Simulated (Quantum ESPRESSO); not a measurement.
# Osmium (P6_3/mmc): phonons by level of theory

Aim: how far do the phonons of Osmium (P6_3/mmc) hang on the functional and the potentials?

Method: DFT LDA, scalar-relativistic, plane waves, JTH PAW pseudopotentials, in Quantum ESPRESSO 7.5.

## 1. The structure

Symmetry: P6_3/mmc, No. 194, hexagonal system. The conventional cell has a = 2.734 Å, b = 2.734 Å, c = 4.320 Å, α = 90.00°, β = 90.00°, γ = 120.00°. Os has 12 Os at 2.68 to 2.73 Å nearest.

## 2. A first look

Before anything dear is run, a loose run with smearing shows whether this is a metal and how far the cell is from rest.

probe.in

```
&CONTROL
  calculation = 'scf'
  prefix      = 'x'
  outdir      = './tmp'
  pseudo_dir  = './pseudo'
  tprnfor     = .true.
  tstress     = .true.
  verbosity   = 'high'
/
&SYSTEM
  ibrav       = 4
  celldm(1)   = 5.1667002
  celldm(3)   = 1.5799349
  nat         = 2
  ntyp        = 1
  ecutwfc     = 40.0
  ecutrho     = 200.0
  occupations = 'smearing'
  smearing    = 'gaussian'
  degauss     = 0.01
/
&ELECTRONS
  conv_thr         = 1.0d-07
  mixing_beta      = 0.7
  electron_maxstep = 100
/
ATOMIC_SPECIES
 Os    190.2300  Os.upf
ATOMIC_POSITIONS crystal
 Os     0.333333330   0.666666670   0.250000000
 Os     0.666666670   0.333333330   0.750000000
K_POINTS automatic
 9 9 4 0 0 0
```

Command:

```bash
$ OMP_NUM_THREADS=1 mpirun -n 8 pw.x -nk 8 -in probe.in > probe.out
```

Output:

```text
[banners, grids, parts of the stress and lines that vanish by symmetry left out]
Program PWSCF v.7.5
     file Os.upf: wavefunction(s)  6S 0S 0P 0P 5D 0D renormalized

[...]
kinetic-energy cutoff     =      40.0000  Ry
     charge density cutoff     =     200.0000  Ry
     scf convergence threshold =      1.0E-07
[...]
Exchange-correlation= SLA PW NOGX NOGC
                           (   1   4   0   0   0   0   0)
[...]
24 Sym. Ops., with inversion, found (12 have fractional translation)
[...]
(     0          1          0      )
                  (     0          0          1      )
[...]
(  0.0000000  1.0000000  0.0000000 )
                  (  0.0000000  0.0000000  1.0000000 )
[...]
(     0         -1          0      )       (  0.0000000 )
[...]
(  0.0000000  0.0000000  1.0000000 )
[...]
(    -1          0          0      )
                  (     0          0          1      )
[...]
( -0.8660254 -0.5000000  0.0000000 )
                  (  0.0000000  0.0000000  1.0000000 )
[...]
number of k points=    36  Gaussian smearing, width (Ry)=  0.0100
[...]
End of self-consistent calculation
[...]
the Fermi energy is    19.0365 ev
!    total energy              =   -1356.33115858 Ry
[...]
convergence has been achieved in   5 iterations
[...]
atom    1 type  1   force =     0.00000000   -0.00000000    0.00000000
     atom    2 type  1   force =    -0.00000000    0.00000000    0.00000000
[...]
Total force =     0.000000     Total SCF correction =     0.000000
[...]
total   stress  (Ry/bohr**3)                   (kbar)     P=      -87.85
[...]
XML data file, charge density, pseudopotentials, collected wavefunctions

   JOB DONE.
```

Run time: 2 s. Hardware: 8 MPI ranks of Intel Xeon 6975P-C (Granite Rapids), shared host.

Numbers from this step:

| Property | Result |
| --- | --- |
| volume per atom | 13.98 Å³ |
| pressure | -8.785 GPa |
| gap on the k-mesh | 0 eV |

No gap opens on this mesh, so smearing is kept; the start stands at -8.8 GPa.

## 3. Relaxing the cell and atoms

The relaxation runs at a cutoff a fifth above that of the response, since stress converges more slowly with the basis than frequencies do. Forces and stress are brought to rest with tight thresholds.

relax.in

```
&CONTROL
  calculation   = 'vc-relax'
  prefix        = 'x'
  outdir        = './tmp'
  pseudo_dir    = './pseudo'
  tprnfor       = .true.
  tstress       = .true.
  forc_conv_thr = 2.0d-05
  etot_conv_thr = 1.0d-07
  nstep         = 40
/
&SYSTEM
  ibrav       = 4
  celldm(1)   = 5.1667002
  celldm(3)   = 1.5799349
  nat         = 2
  ntyp        = 1
  ecutwfc     = 48
  ecutrho     = 240.0
  occupations = 'smearing'
  smearing    = 'mv'
  degauss     = 0.02
/
&ELECTRONS
  conv_thr         = 1.0d-11
  mixing_beta      = 0.7
  electron_maxstep = 100
/
&IONS
/
&CELL
  press_conv_thr = 0.2
/
ATOMIC_SPECIES
 Os    190.2300  Os.upf
ATOMIC_POSITIONS crystal
 Os     0.333333330   0.666666670   0.250000000
 Os     0.666666670   0.333333330   0.750000000
K_POINTS automatic
 15 15 8 0 0 0
```

Command:

```bash
$ OMP_NUM_THREADS=1 mpirun -n 8 pw.x -nk 8 -in relax.in > relax.out
```

Output:

```text
[banners, grids, parts of the stress and lines that vanish by symmetry left out]
[banner, memory and clock lines left out]
Program PWSCF v.7.5

[...]
kinetic-energy cutoff     =      48.0000  Ry
     charge density cutoff     =     240.0000  Ry
     scf convergence threshold =      1.0E-11
[...]
energy convergence thresh.=      1.0E-07
     force convergence thresh. =      2.0E-05
     press convergence thresh. =      2.0E-01
     Exchange-correlation= SLA PW NOGX NOGC
                           (   1   4   0   0   0   0   0)
[...]
24 Sym. Ops., with inversion, found (12 have fractional translation)
[...]
number of k points=   135  Marzari-Vanderbilt smearing, width (Ry)=  0.0200
[...]
End of self-consistent calculation
[...]
the Fermi energy is    18.9051 ev
!    total energy              =   -1356.33008303 Ry
[...]
convergence has been achieved in   8 iterations
[...]
atom    1 type  1   force =    -0.00000000    0.00000000    0.00000000
     atom    2 type  1   force =     0.00000000   -0.00000000    0.00000000
     Total force =     0.000000     Total SCF correction =     0.000000
[...]
total   stress  (Ry/bohr**3)                   (kbar)     P=      -86.95
[...]
number of bfgs steps    =   0
[...]
CELL_PARAMETERS (alat=  5.16670020)
[...]
ATOMIC_POSITIONS (crystal)
Os               0.3333333300        0.6666666700        0.2500000000
Os               0.6666666700        0.3333333300        0.7500000000
[...]
New effective cutoffs (rho, wfc):  246.98   49.50
[...]
End of self-consistent calculation
[...]
the Fermi energy is    20.0416 ev
!    total energy              =   -1356.32942097 Ry
[...]
convergence has been achieved in  10 iterations
[...]
atom    1 type  1   force =     0.00000000    0.00000000    0.00000000
     atom    2 type  1   force =    -0.00000000   -0.00000000    0.00000000
     Total force =     0.000000     Total SCF correction =     0.000000
[...]
total   stress  (Ry/bohr**3)                   (kbar)     P=      119.33
[...]
number of bfgs steps    =   1
[...]
CELL_PARAMETERS (alat=  5.16670020)
[...]
ATOMIC_POSITIONS (crystal)
Os               0.3333333300        0.6666666700        0.2500000000
Os               0.6666666700        0.3333333300        0.7500000000
[...]
New effective cutoffs (rho, wfc):  242.76   48.65
[...]
End of self-consistent calculation
[...]
the Fermi energy is    19.3984 ev
!    total energy              =   -1356.33120893 Ry
[...]
convergence has been achieved in   9 iterations
[...]
atom    1 type  1   force =     0.00000000   -0.00000000    0.00000000
     atom    2 type  1   force =    -0.00000000   -0.00000000    0.00000000
     Total force =     0.000000     Total SCF correction =     0.000000
[...]
total   stress  (Ry/bohr**3)                   (kbar)     P=       -1.77
[...]
number of bfgs steps    =   1
[...]
CELL_PARAMETERS (alat=  5.16670020)
[...]
ATOMIC_POSITIONS (crystal)
[...]
New effective cutoffs (rho, wfc):  242.68   48.65
[...]
End of self-consistent calculation
[...]
the Fermi energy is    19.4092 ev
!    total energy              =   -1356.33121014 Ry
[...]
convergence has been achieved in   7 iterations
[...]
atom    1 type  1   force =     0.00000000   -0.00000000    0.00000000
     atom    2 type  1   force =    -0.00000000   -0.00000000    0.00000000
     Total force =     0.000000     Total SCF correction =     0.000000
[...]
total   stress  (Ry/bohr**3)                   (kbar)     P=        0.07
[...]
number of bfgs steps    =   2
[...]
small trust_radius: resetting bfgs history
[...]
CELL_PARAMETERS (alat=  5.16670020)
[...]
ATOMIC_POSITIONS (crystal)
[...]
New effective cutoffs (rho, wfc):  242.68   48.65
[...]
End of self-consistent calculation
[...]
the Fermi energy is    19.4083 ev
!    total energy              =   -1356.33121014 Ry
[...]
convergence has been achieved in   6 iterations
[...]
atom    1 type  1   force =     0.00000000    0.00000000    0.00000000
     atom    2 type  1   force =     0.00000000    0.00000000    0.00000000
     Total force =     0.000000     Total SCF correction =     0.000000
[...]
total   stress  (Ry/bohr**3)                   (kbar)     P=       -0.09
[...]
bfgs converged in   5 scf cycles and   3 bfgs steps
[...]
End of BFGS Geometry Optimization
     Final enthalpy           =   -1356.3312101384 Ry
     File ./tmp/x.bfgs deleted, as requested
[...]
CELL_PARAMETERS (alat=  5.16670020)
[...]
ATOMIC_POSITIONS (crystal)
Os               0.3333333300        0.6666666700        0.2500000000
Os               0.6666666700        0.3333333300        0.7500000000
[...]
Final scf calculation at the relaxed structure.
[...]
kinetic-energy cutoff     =      48.0000  Ry
     charge density cutoff     =     240.0000  Ry
     scf convergence threshold =      1.0E-13
[...]
press convergence thresh. =      2.0E-01
     Exchange-correlation= SLA PW NOGX NOGC
                           (   1   4   0   0   0   0   0)
[...]
24 Sym. Ops., with inversion, found (12 have fractional translation)
[...]
number of k points=   135  Marzari-Vanderbilt smearing, width (Ry)=  0.0200
[...]
End of self-consistent calculation
[...]
the Fermi energy is    19.4083 ev
!    total energy              =   -1356.33120934 Ry
[...]
convergence has been achieved in  10 iterations
[...]
atom    1 type  1   force =     0.00000000    0.00000000    0.00000000
     atom    2 type  1   force =    -0.00000000   -0.00000000   -0.00000000
     Total force =     0.000000     Total SCF correction =     0.000000
[...]
total   stress  (Ry/bohr**3)                   (kbar)     P=       -0.10
[...]
XML data file, charge density, pseudopotentials, collected wavefunctions
```

The job ended after 14 s (8 MPI ranks; 1.9 min of CPU time).

Step by step:

```csv
step,energy less that of the first step (eV),largest force (eV/Å),pressure (GPa),volume (Å³)
1,0.0000,0.0000,-8.70,27.96
2,0.0090,0.0000,11.93,26.74
3,-0.0153,0.0000,-0.18,27.42
4,-0.0153,0.0000,0.01,27.41
5,-0.0153,0.0000,-0.01,27.41
6,-0.0153,0.0000,-0.01,27.41
```

```csv
"conventional cell, symmetrised",before,after,change
a (Å),2.734,2.716,-0.7 %
b (Å),2.734,2.716,-0.7 %
c (Å),4.320,4.291,-0.7 %
volume (Å³/atom),13.98,13.71,-2.0 %
```

The relaxed structure:

```xyz
2
Lattice="2.7158 0.0000 0.0000 -1.3579 2.3519 0.0000 0.0000 0.0000 4.2915" Properties=species:S:1:pos:R:3 pbc="T T T"
Os    0.0000    1.5680    1.0729
Os    1.3579    0.7840    3.2186
```

The last row of the table of steps is pw.x's closing run on a basis chosen anew for the final cell, so its energy can jump.

This step gave:

- volume per atom: 13.71 Å³
- pressure: -0.01 GPa

The volume changes by -2.0 % from the cell with which this run began.

## 4. Ground state

The response is built on this ground state, so it is converged far tighter than an energy would need. Smearing stays on, as the first look found no gap above 0.3 eV.

scf.in

```
&CONTROL
  calculation = 'scf'
  prefix      = 'x'
  outdir      = './tmp'
  pseudo_dir  = './pseudo'
  tprnfor     = .true.
  tstress     = .true.
/
&SYSTEM
  ibrav       = 4
  celldm(1)   = 5.13206164
  celldm(3)   = 1.58020856
  nat         = 2
  ntyp        = 1
  ecutwfc     = 40.0
  ecutrho     = 200.0
  occupations = 'smearing'
  smearing    = 'mv'
  degauss     = 0.02
/
&ELECTRONS
  conv_thr         = 1.0d-12
  mixing_beta      = 0.7
  electron_maxstep = 100
/
ATOMIC_SPECIES
 Os    190.2300  Os.upf
ATOMIC_POSITIONS crystal
 Os     0.333333333   0.666666667   0.250000000
 Os     0.666666667   0.333333333   0.750000000
K_POINTS automatic
 15 15 8 0 0 0
```

Command:

```bash
$ OMP_NUM_THREADS=1 mpirun -n 8 pw.x -nk 8 -in scf.in > scf.out
```

Output:

```text
[banners, grids, parts of the stress and lines that vanish by symmetry left out]
[banner, memory and clock lines left out]
Program PWSCF v.7.5

[...]
kinetic-energy cutoff     =      40.0000  Ry
     charge density cutoff     =     200.0000  Ry
     scf convergence threshold =      1.0E-12
[...]
Exchange-correlation= SLA PW NOGX NOGC
                           (   1   4   0   0   0   0   0)
[...]
24 Sym. Ops., with inversion, found (12 have fractional translation)
[...]
number of k points=   135  Marzari-Vanderbilt smearing, width (Ry)=  0.0200
[...]
End of self-consistent calculation
[...]
the Fermi energy is    19.4085 ev
!    total energy              =   -1356.33103474 Ry
[...]
convergence has been achieved in   9 iterations
[...]
atom    1 type  1   force =     0.00000000    0.00000000    0.00000000
     atom    2 type  1   force =     0.00000000   -0.00000000    0.00000000
     Total force =     0.000000     Total SCF correction =     0.000000
[...]
total   stress  (Ry/bohr**3)                   (kbar)     P=       -0.98
[...]
XML data file, charge density, pseudopotentials, collected wavefunctions
```

Elapsed: 3.3 s, on 8 MPI ranks.

Numbers from this step:

```yaml
pressure: -0.09833 GPa
```

The cell stands at -0.098 GPa, close enough for phonons.

## 5. Linear response at Γ

At q = 0 one unit cell holds all displacements; symmetry groups them into irreducible representations that are solved one by one. With smeared occupations no response to a homogeneous field can be asked.

ph.in

```
phonons
&INPUTPH
  prefix       = 'x'
  outdir       = './tmp'
  fildyn       = 'g.dyn'
  tr2_ph       = 1.0d-18
  alpha_mix(1) = 0.4
  nmix_ph      = 8
/
0.000000000000 0.000000000000 0.000000000000
```

Command:

```bash
$ OMP_NUM_THREADS=1 mpirun -n 8 ph.x -nk 8 -in ph.in > ph.out
```

Output:

```text
[banners, grids, parts of the stress and lines that vanish by symmetry left out]
[banner, memory and clock lines left out]
Program PHONON v.7.5

     ./tmp/x.save/

     file Os.upf: wavefunction(s)  6S 0S 0P 0P 5D 0D renormalized

     IMPORTANT: XC functional enforced from input :
     Exchange-correlation= PW
                           (   1   4   0   0   0   0   0)
     Any further DFT definition will be discarded
     Please, verify this is what you really want

     G-vector sticks info

     Reading collected, re-writing distributed wavefunctions in ./tmp/

     Number and degeneracy of irreps per q-point
       N         xq(1)         xq(2)         xq(3)   N irreps
       1   0.000000000   0.000000000   0.000000000       4
        1   2   1   2

     Calculation of q =    0.0000000   0.0000000   0.0000000

     phonons

     bravais-lattice index     =            4
     lattice parameter (alat)  =       5.1321  a.u.
     unit-cell volume          =     184.9782 (a.u.)^3
     number of atoms/cell      =            2
     number of atomic types    =            1
     kinetic-energy cut-off    =      40.0000  Ry
     charge density cut-off    =     200.0000  Ry
     convergence threshold     =      1.0E-18
     beta                      =       0.4000
     number of iterations used =            8
     Exchange-correlation= PW
                           (   1   4   0   0   0   0   0)

     celldm(1)=    5.13206  celldm(2)=    0.00000  celldm(3)=    1.58021
     celldm(4)=    0.00000  celldm(5)=    0.00000  celldm(6)=    0.00000

     crystal axes: (cart. coord. in units of alat)
               a(1) = (  1.0000  0.0000  0.0000 )
               a(2) = ( -0.5000  0.8660  0.0000 )
               a(3) = (  0.0000  0.0000  1.5802 )

     reciprocal axes: (cart. coord. in units 2 pi/alat)
               b(1) = (  1.0000  0.5774 -0.0000 )
               b(2) = (  0.0000  1.1547  0.0000 )
               b(3) = (  0.0000 -0.0000  0.6328 )

     Atoms inside the unit cell:

     Cartesian axes

     site n.  atom      mass           positions (alat units)
        1  Os    190.2300   tau(    1) = (   -0.00000    0.57735    0.39505  )
        2  Os    190.2300   tau(    2) = (    0.50000    0.28868    1.18516  )

     Computing dynamical matrix for
                    q = (   0.0000000   0.0000000   0.0000000 )

     25 Sym.Ops. (with q -> -q+G )

     G cutoff =  133.4302  (   8875 G-vectors)     FFT grid: ( 24, 24, 40)
     G cutoff =  106.7441  (   6327 G-vectors)  smooth grid: ( 24, 24, 36)

     number of k points=   135  Marzari-Vanderbilt smearing, width (Ry)=  0.0200

     PseudoPot. # 1 for Os read from file:
     ./pseudo/Os.upf
     Pseudo is Projector augmented-wave + core cor, Zval =  8.0
     Shape of augmentation charge: SINC**2
     Using radial grid of 1124 points,  6 beta functions with:
                l(1) =   0
                l(2) =   0
                l(3) =   1
                l(4) =   1
                l(5) =   2
                l(6) =   2
     Q(r) pseudized with 0 coefficients

     Mode symmetry, D_6h(6/mmm) point group:

     Atomic displacements:
     There are    4 irreducible representations

     Representation     1      1 modes -  To be done

     Representation     2      2 modes -  To be done

     Representation     3      1 modes -  To be done

     Representation     4      2 modes -  To be done

     Alpha used in Ewald sum =   2.0000

     Representation #   1 mode #   1

     Self-consistent Calculation
      iter #   1   av.it.:   7.3
      thresh= 1.000E-02 alpha_mix =  0.400 |ddv_scf|^2 =  2.179E-04
      iter #   2   av.it.:   9.4
      thresh= 1.476E-03 alpha_mix =  0.400 |ddv_scf|^2 =  6.214E-06
      iter #   3   av.it.:   9.3
      thresh= 2.493E-04 alpha_mix =  0.400 |ddv_scf|^2 =  2.915E-09
      iter #   4   av.it.:   9.6
      thresh= 5.399E-06 alpha_mix =  0.400 |ddv_scf|^2 =  2.363E-10
      iter #   5   av.it.:   9.7
      thresh= 1.537E-06 alpha_mix =  0.400 |ddv_scf|^2 =  2.810E-12
      iter #   6   av.it.:  10.3
      thresh= 1.676E-07 alpha_mix =  0.400 |ddv_scf|^2 =  9.058E-15
      iter #   7   av.it.:   9.4
      thresh= 9.517E-09 alpha_mix =  0.400 |ddv_scf|^2 =  2.327E-15
      iter #   8   av.it.:   9.9
      thresh= 4.823E-09 alpha_mix =  0.400 |ddv_scf|^2 =  9.102E-18
      iter #   9   av.it.:  10.1
      thresh= 3.017E-10 alpha_mix =  0.400 |ddv_scf|^2 =  5.689E-20

     End of self-consistent calculation

     Convergence has been achieved

     Representation #   2 modes #   2   3

     Self-consistent Calculation
      iter #   1   av.it.:   6.6
      thresh= 1.000E-02 alpha_mix =  0.400 |ddv_scf|^2 =  2.419E-07
      iter #   2   av.it.:  10.9
      thresh= 4.918E-05 alpha_mix =  0.400 |ddv_scf|^2 =  4.477E-08
      iter #   3   av.it.:  11.3
      thresh= 2.116E-05 alpha_mix =  0.400 |ddv_scf|^2 =  1.427E-10
      iter #   4   av.it.:  11.5
      thresh= 1.194E-06 alpha_mix =  0.400 |ddv_scf|^2 =  6.877E-12
      iter #   5   av.it.:  10.1
      thresh= 2.622E-07 alpha_mix =  0.400 |ddv_scf|^2 =  6.124E-13
[...]
End of self-consistent calculation

     Convergence has been achieved

     Representation #   3 mode #   4

     Self-consistent Calculation
[...]
End of self-consistent calculation

     Convergence has been achieved

     Representation #   4 modes #   5   6

     Self-consistent Calculation
[...]
iter #   2   av.it.:  10.6
      thresh= 3.297E-05 alpha_mix =  0.400 |ddv_scf|^2 =  2.363E-08
      iter #   3   av.it.:  11.0
      thresh= 1.537E-05 alpha_mix =  0.400 |ddv_scf|^2 =  1.172E-10
      iter #   4   av.it.:  11.7
      thresh= 1.082E-06 alpha_mix =  0.400 |ddv_scf|^2 =  3.846E-12
      iter #   5   av.it.:  11.0
      thresh= 1.961E-07 alpha_mix =  0.400 |ddv_scf|^2 =  8.348E-13
      iter #   6   av.it.:  10.6
      thresh= 9.137E-08 alpha_mix =  0.400 |ddv_scf|^2 =  3.493E-16
      iter #   7   av.it.:  11.0
      thresh= 1.869E-09 alpha_mix =  0.400 |ddv_scf|^2 =  4.156E-17
      iter #   8   av.it.:  11.1
      thresh= 6.447E-10 alpha_mix =  0.400 |ddv_scf|^2 =  6.868E-20

     End of self-consistent calculation

     Convergence has been achieved

     Number of q in the star =    1
     List of q in the star:
          1   0.000000000   0.000000000   0.000000000

     Diagonalizing the dynamical matrix

     q = (    0.000000000   0.000000000   0.000000000 )

 **************************************************************************
     freq (    1) =      -0.018340 [THz] =      -0.611747 [cm-1]
     freq (    2) =      -0.018340 [THz] =      -0.611747 [cm-1]
     freq (    3) =      -0.018117 [THz] =      -0.604316 [cm-1]
     freq (    4) =       5.063445 [THz] =     168.898342 [cm-1]
     freq (    5) =       5.063445 [THz] =     168.898342 [cm-1]
     freq (    6) =       6.900179 [THz] =     230.165187 [cm-1]
 **************************************************************************

     Mode symmetry, D_6h(6/mmm) point group:

     freq (   1-   1) =         -0.6  [cm-1]   --> A_2u            I
     freq (   2-   3) =         -0.6  [cm-1]   --> E_1u            I
     freq (   4-   5) =        168.9  [cm-1]   --> E_2g            R
     freq (   6-   6) =        230.2  [cm-1]   --> B_1g
```

The job ended after 23 s (8 MPI ranks).

Numbers from this step:

| Property | Result |
| --- | --- |
| largest acoustic frequency at the zone centre before the sum rule | -0.61 cm⁻¹ |
| highest optical zone-centre mode (no LO-TO term) | 230.2 cm⁻¹ |
| lowest optical zone-centre mode | 168.9 cm⁻¹ |

The acoustic modes at Γ come out as far as 0.6 cm⁻¹ from zero, where they should vanish, a small numerical error.

(Continued in part 2 of 6.)

[Host names and launcher messages were left out of these logs when they were recorded.]

[Logs are printed without paths, hosts, clocks, repeated set-up lines and the standing remarks that a program may print on its own settings, such as how far it seeks lower states.]

[Hosts, paths, dates, database ids (printed as entryN), source tags and the programs' standing remarks are cut or masked in the printed files.]
